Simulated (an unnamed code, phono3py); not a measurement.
# Scattering channels in BaO (Fm-3m), one at a time, part 5 of 5

Wanted: the sensitivity of κ of BaO to the choices of the transport step.

Experimental results on record:
- thermal conductivity 2.3 W/m/K near room temperature (given in “Combining the AFLOW GIBBS and Elastic Libraries to efficiently and robustly screen thermo-mechanical properties of solids”, 2017, arXiv:1611.05714)
- thermal conductivity 2.3 W/m/K near room temperature (given in “Predicting the lattice thermal conductivity of solids by solving the Boltzmann transport equation: AFLOW - AAPL an automated, accurate and efficient framework”, 2017, arXiv:1611.05481)

phono3py 4.10.0; DFT LDA, scalar-relativistic, plane waves, PAW; phono3py on the unnamed code's force constants.

So far, κ at 300 K (W/m/K): step 2 (relaxation-time solution) 3.06; step 17 (Gaussian smearing, third order supercell 3×3×3, supercell 6×6×6) 3.13; step 18 (Gaussian smearing, third order supercell 3×3×3, supercell 6×6×6 (run 2)) 3.02; step 20 (without the dipole term, third order supercell 3×3×3, supercell 6×6×6) 3.34; step 21 (a changed mass, third order supercell 3×3×3, supercell 6×6×6) 4.05.

The database entry behind the starting cell differs from later determinations by our own check (about 0.7 % short), so it need not match the best structure at ambient conditions.

## (22) Mass disorder, third order supercell 3×3×3, supercell 6×6×6

A typed mass variance takes the place of the natural one on the sites of one element, as a model of more or less disorder.

Contents of phono3py.yaml:

```yaml
phono3py:
  version: "4.10.0"
  frequency_unit_conversion_factor: 15.633302
  symmetry_tolerance: 1.00000e-05

physical_unit:
  atomic_mass: "AMU"
  length: "angstrom"

space_group:
  type: "Fm-3m"
  number: 225
  Hall_symbol: "-F 4 2 3"

primitive_matrix:
- [  1.000000000000000,  0.000000000000000,  0.000000000000000 ]
- [  0.000000000000000,  1.000000000000000,  0.000000000000000 ]
- [  0.000000000000000,  0.000000000000000,  1.000000000000000 ]

supercell_matrix:
- [   3,   0,   0 ]
- [   0,   3,   0 ]
- [   0,   0,   3 ]

# [primitive_cell block left out]
unit_cell:
  lattice:
  - [     0.000000000000000,     2.717009006600000,     2.717009006600000 ] # a
  - [     2.717009006600000,     0.000000000000000,     2.717009006600000 ] # b
  - [     2.717009006600000,     2.717009006600000,     0.000000000000000 ] # c
  points:
  - symbol: Ba # 1
    coordinates: [  0.000000000000000,  0.000000000000000,  0.000000000000000 ]
    mass: 137.327000
    reduced_to: 1
  - symbol: O # 2
    coordinates: [  0.500000000000000,  0.500000000000000,  0.500000000000000 ]
    mass: 15.999000
    reduced_to: 2

# [supercell block left out]
phonon_supercell_matrix:
- [   6,   0,   0 ]
- [   0,   6,   0 ]
- [   0,   0,   6 ]

# [phonon_primitive_cell block left out]
# [phonon_supercell block left out]
nac:
  born_effective_charge:
  - # 1 (Ba)
    - [  2.798532131320250,  0.000000000000000,  0.000000000000000 ]
    - [  0.000000000000000,  2.798532131320250,  0.000000000000000 ]
    - [  0.000000000000000,  0.000000000000000,  2.798532131320250 ]
  - # 2 (O)
    - [ -2.798532131320250,  0.000000000000000,  0.000000000000000 ]
    - [  0.000000000000000, -2.798532131320250,  0.000000000000000 ]
    - [  0.000000000000000,  0.000000000000000, -2.798532131320250 ]
  dielectric_constant:
    - [  4.270686854825586,  0.000000000000000,  0.000000000000000 ]
    - [  0.000000000000000,  4.270686854825586,  0.000000000000000 ]
    - [  0.000000000000000,  0.000000000000000,  4.270686854825586 ]
  unit_conversion_factor: 14.399645
```

The run is started by

```bash
phono3py phono3py.yaml --mesh 19 19 19 --br --isotope --mv 6.237e-05 0.003 --ts 100 150 200 300 400 500 600 800
```

What it wrote:

```text
[banner, memory and clock lines left out]
Rust backend (phonors) using rayon (16 threads).
Running in phono3py.load mode.
Spglib version 2.8.0
----------------------------- General settings -----------------------------
Run mode: conductivity-RTA
HDF5 data compression filter: gzip
Crystal structure was read from "phono3py.yaml".
Supercell (dim): [3 3 3]
Phonon supercell (dim-fc2): [6 6 6]
Primitive matrix:
  [1. 0. 0.]
  [0. 1. 0.]
  [0. 0. 1.]
Spacegroup: Fm-3m (225)
Use -v option to watch primitive cell, unit cell, and supercell structures.
NAC parameters were read from "phono3py.yaml".
fc3 was read from "fc3.hdf5".
fc2 was read from "fc2.hdf5".
----------------------------- Force constants ------------------------------
Max drift of fc3: -0.00000000 (yyy) -0.00000000 (yyy) -0.00000000 (yyy)
Max drift of fc2: -0.00000000 (zz) -0.00000000 (zz)
--------------------------- Calculation settings ---------------------------
Non-analytical term correction (NAC): True
NAC unit conversion factor:  14.39964
BZ integration: Tetrahedron-method
Temperature:  100.0  150.0  200.0  300.0  400.0 ... 800.0
Cutoff frequency: 0.01
Mesh sampling: [ 19 19 19 ]
Generating grid system ... [ 19 19 19 ]
fc3-r2q-transformation over three atoms: True
--------------------------- Phonon calculations ----------------------------
  PRB 50, 13035(R) (1994), PRB 55, 10355 (1997)
  G-cutoff distance: 1.21, Number of G-points: 307, Lambda: 0.26
Running harmonic phonon calculations...
-------------------- Lattice thermal conductivity (RTA) --------------------
Running heat capacity calculations...
Running velocity calculations...
Running isotope scattering calculations with tetrahedron method...
======================= Grid point 0 (1/220) =======================
q-point: ( 0.00  0.00  0.00)
Boundary mean free path (millimeter): 1000.000
Mass variance parameters: 6.24e-05 3.00e-03
Number of triplets: 220
Frequency     group velocity (x, y, z)     |gv|
  -0.000   (   0.000    0.000    0.000)    0.000
  -0.000   (   0.000    0.000    0.000)    0.000
  -0.000   (   0.000    0.000    0.000)    0.000
   2.552   (   0.000    0.000    0.000)    0.000
   2.552   (   0.000    0.000    0.000)    0.000
   2.552   (   0.000    0.000    0.000)    0.000
======================= Grid point 1 (2/220) =======================
q-point: ( 0.05  0.00  0.00)
Boundary mean free path (millimeter): 1000.000
Mass variance parameters: 6.24e-05 3.00e-03
Number of triplets: 670
Frequency     group velocity (x, y, z)     |gv|
   0.424   ( -13.527   13.527   13.527)   23.429
   0.424   ( -13.527   13.527   13.527)   23.429
   0.769   ( -26.196   26.196   26.196)   45.372
   2.738   ( -12.508   12.508   12.508)   21.664
   2.738   ( -12.508   12.508   12.508)   21.664
  12.131   (   1.108   -1.108   -1.108)    1.919
[217 grid points left out]
======================= Grid point 1647 (220/220) =======================
q-point: (-0.26  0.47  0.21)
Boundary mean free path (millimeter): 1000.000
Mass variance parameters: 6.24e-05 3.00e-03
Number of triplets: 1810
Frequency     group velocity (x, y, z)     |gv|
   2.884   (  10.856    2.512    0.000)   11.143
   3.448   ( -10.128   12.445    0.000)   16.045
   3.515   (   1.726  -12.821   -0.000)   12.936
   4.697   ( -15.726   10.409   -0.000)   18.859
   4.714   (  -2.135   -6.668   -0.000)    7.002
   7.955   ( -11.872    7.667   -0.000)   14.132
=================== End of collection of collisions ===================
----------- Thermal conductivity (W/m-k) with tetrahedron method -----------
#  T(K)        xx         yy         zz         yz         xz         xy
  100.0       8.601      8.601      8.601      0.000     -0.000     -0.000
  150.0       5.680      5.680      5.680      0.000     -0.000     -0.000
  200.0       4.351      4.351      4.351      0.000     -0.000     -0.000
  300.0       2.998      2.998      2.998      0.000     -0.000     -0.000
  400.0       2.289      2.289      2.289      0.000     -0.000     -0.000
  500.0       1.850      1.850      1.850      0.000     -0.000     -0.000
  600.0       1.552      1.552      1.552      0.000     -0.000     -0.000
  800.0       1.173      1.173      1.173      0.000     -0.000     -0.000

Thermal conductivity related properties were written into
"kappa-m191919.hdf5".
Summary of calculation was written in "phono3py.yaml".
```

The job ended after 28 s (16 threads of Arm Neoverse N1, shared host; peak memory 0.28 GiB).

This step gave:

```
κ at 300 K            : 2.998 W/m/K
κ xx, yy, zz at 300 K : 2.998, 2.998, 2.998 W/m/K
```

W/m/K. Kappa, by row:

| T (K) | xx | yy | zz | yz | xz | xy |
| --- | --- | --- | --- | --- | --- | --- |
| 100 | 8.601 | 8.601 | 8.601 | 0 | 0 | 0 |
| 150 | 5.68 | 5.68 | 5.68 | 0 | 0 | 0 |
| 200 | 4.351 | 4.351 | 4.351 | 0 | 0 | 0 |
| 300 | 2.998 | 2.998 | 2.998 | 0 | 0 | 0 |
| 400 | 2.289 | 2.289 | 2.289 | 0 | 0 | 0 |
| 500 | 1.85 | 1.85 | 1.85 | 0 | 0 | 0 |
| 600 | 1.552 | 1.552 | 1.552 | 0 | 0 | 0 |
| 800 | 1.173 | 1.173 | 1.173 | 0 | 0 | 0 |

κ at 300 K goes from 3.06 in the base run to 3.00 W/(m K).

## (23) An input with a fault, third order supercell 3×3×3, supercell 6×6×6

This input was changed on purpose, to see how the program answers.

phono3py.yaml is that of step 22.

The run is started by

```bash
phono3py phono3py.yaml --br --ts 300
```

What it wrote:

```text
Rust backend (phonors) using rayon (16 threads).
Running in phono3py.load mode.
Spglib version 2.8.0
----------------------------- General settings -----------------------------
Run mode: conductivity-RTA
HDF5 data compression filter: gzip
Crystal structure was read from "phono3py.yaml".
Supercell (dim): [3 3 3]
Phonon supercell (dim-fc2): [6 6 6]
Primitive matrix:
  [1. 0. 0.]
  [0. 1. 0.]
  [0. 0. 1.]
Spacegroup: Fm-3m (225)
Use -v option to watch primitive cell, unit cell, and supercell structures.

Mesh numbers have to be specified.

  ___ _ __ _ __ ___  _ __
 / _ \ '__| '__/ _ \| '__|
|  __/ |  | | | (_) | |
 \___|_|  |_|  \___/|_|
```

Wall time 5.3 s (16 threads); peak memory 0.28 GiB.

The run ended with an error.

The fault put into the input: no mesh.

## (24) Results

| Item | Value |
| --- | --- |
| κ at 300 K, RTA, natural isotopes, mesh 19×19×19 | 3.06 W/m/K |
| κ at 300 K, RTA, pure, mesh 19×19×19 | 3.07 W/m/K |
| κ at 300 K, LBTE, mesh 19×19×19 | 3.34 W/m/K |
| κ at 300 K, with coherences, mesh 19×19×19 | 3.27 W/m/K |
| κ at 300 K, no dipole term, mesh 19×19×19 | 3.34 W/m/K |

**Reading.** On these constants κ of BaO at 300 K is 3.06 W/(m K) in the base run, by relaxation time; smearing and coherences move that between 3.02 and 3.27. The full solution gives 3.34 W/(m K) (phono3py, mesh 19×19×19). On the same constants and mesh the unnamed code's figure, which includes its coherence part, and phono3py's, which doesn't, differ by up to 21 %; with phono3py's own coherence part added, which is defined differently, the largest difference is 3.6 %. The last step of the mesh series (29 to 37) moves κ at 300 K by -0.5 %, while the coarsest mesh gives 79 % of the densest value. Normal processes make 55 % of the three-phonon scattering at 300 K, weighting modes by their heat capacity. A boundary length of 0.01 µm leaves 62 % of κ at 300 K. A boundary length of 100 µm leaves 100 % of κ at 300 K. Scaling the mass of O by 0.5 at fixed force constants, a model exercise, multiplies the isotope-free κ by 1.32. A mass variance of 0.003 on the O sites, typed in place of the natural one, gives 98 % of the base value. A measured thermal conductivity near room temperature is 2.3 W/m/K (arXiv:1611.05714); the calculated 3.34 W/m/K differs by +45 %. The relaxed cell is 4 % smaller in volume than the database cell, which stiffens most phonons and usually raises κ; no run here tested that. Four-phonon, defect and boundary scattering, which are left out, would lower the calculated value; thermal expansion is left out too.

[Logs are printed without paths, hosts, clocks, repeated set-up lines and the standing remarks that a program may print on its own settings, such as how far it seeks lower states.]

[Hosts, paths, dates, database ids (printed as entryN), source tags and the programs' standing remarks are cut or masked in the printed files.]

[A step with changed settings may run another functional than the one named; its input shows which.]
